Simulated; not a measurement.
**What do other settings change for I-4 (COD entry) Al2CdS4, size series (56 atoms)?**

The cell holds 56 atoms: 16 Al, 8 Cd and 32 S. Its edges and angles: a = 11.128 Å, b = 11.128 Å, c = 10.320 Å, α = 90.0°, β = 90.0°, γ = 90.0°. It derives from Al2CdS4 (I-4, COD entry), repeated 2×2×1. I-4 (COD entry) Al2CdS4 (cell 5.564, 5.564, 10.32, 90, 90, 90), 2 x 2 x 1 conventional cells; every coordinate displaced by a Gaussian of 0.08 Å.

Geometry: as built.

Reference run: Kohn-Sham DFT, PBE, PAW (set soft_2), plane waves, cutoff 750 eV, Γ point, gaussian smearing of 0.05 eV.

```
r.m.s. force component                           : 1.165 eV/Å
gap (highest filled to lowest empty level) : 2.131 eV
SCF cycles                                       : 7
time                                             : 16 s on 4 threads of Intel Xeon Platinum 8488C (Sapphire Rapids), shared host
```

Q: Estimate how much each variant changes the results, and its time and memory.
- support functions medium
- support functions low
- support functions high
- support functions medium, spacing 0.411 Å
- support functions medium, spacing 0.343 Å
- support functions medium, spacing 0.297 Å
- support functions medium, spacing 0.263 Å
- support functions medium, spacing 0.206 Å
- support functions medium, spacing 0.183 Å

Differences are against the run with plane waves at 750 eV (Kohn-Sham DFT, PBE, PAW (set soft_2), plane waves), whose r.m.s. force component is 1.16 eV/Å. Energies are set beside the reference only for runs with its functional, potentials and electron count. Times are for 4 threads of Intel Xeon Platinum 8488C (Sapphire Rapids), shared host.

| run | Δ force, r.m.s. (meV/Å) | share of r.m.s. force (%) | Δ energy (meV/atom) | Δ gap (eV) | cycles | time | host memory (GiB) |
| --- | --- | --- | --- | --- | --- | --- | --- |
| reference | - | - | - | - | 7 | 16 s | 2.6 |
| support functions medium | 0.208 | 0.0179 | -0.023 | 3.0e-4 | 11 | 66 s | 2.6 |
| support functions low | 0.258 | 0.0221 | -0.023 | 7.0e-4 | 9 | 62 s | 2.6 |
| support functions high | 0.042 | 0.0036 | -0.0106 | 0 | 15 | 2.8 min | 4.2 |
| support functions medium, spacing 0.411 Å | 68.6 | 5.89 | 79.3 | 0.0064 | 10 | 40 s | 1.5 |
| support functions medium, spacing 0.343 Å | 1.68 | 0.144 | 1.78 | 7.0e-4 | 11 | 47 s | 1.7 |
| support functions medium, spacing 0.297 Å | 1.31 | 0.112 | 0.113 | 0 | 11 | 62 s | 2.1 |
| support functions medium, spacing 0.263 Å | 0.269 | 0.0231 | -0.145 | 1.0e-4 | 11 | 70 s | 2.3 |
| support functions medium, spacing 0.206 Å | 0.187 | 0.016 | -0.0156 | 2.0e-4 | 11 | 87 s | 3.0 |
| support functions medium, spacing 0.183 Å | 0.2 | 0.0172 | -0.0391 | 3.0e-4 | 11 | 1.8 min | 4.1 |

Among numerical settings the force difference runs from 0.042 meV/Å (support functions high) to 69 meV/Å (support functions medium, spacing 0.411 Å). At 56 atoms the fastest of the runs at a preset level, support functions low, takes 4.0 times the time of plane waves, in 9 SCF cycles against 7. Differences between support functions and plane waves include what basis error the plane-wave run still has. As the typed spacing goes from 0.183 to 0.411 Å, the force difference goes from 0.2 to 69 meV/Å (not steadily; the least is 0.19 at 0.206 Å), and the time from 1.8 min to 40 s. 

[Logs are printed without paths, hosts, clocks, repeated set-up lines and the standing remarks that a program may print on its own settings, such as how far it seeks lower states.]

[Hosts, paths, dates, database ids (printed as entryN), source tags and the programs' standing remarks are cut or masked in the printed files.]
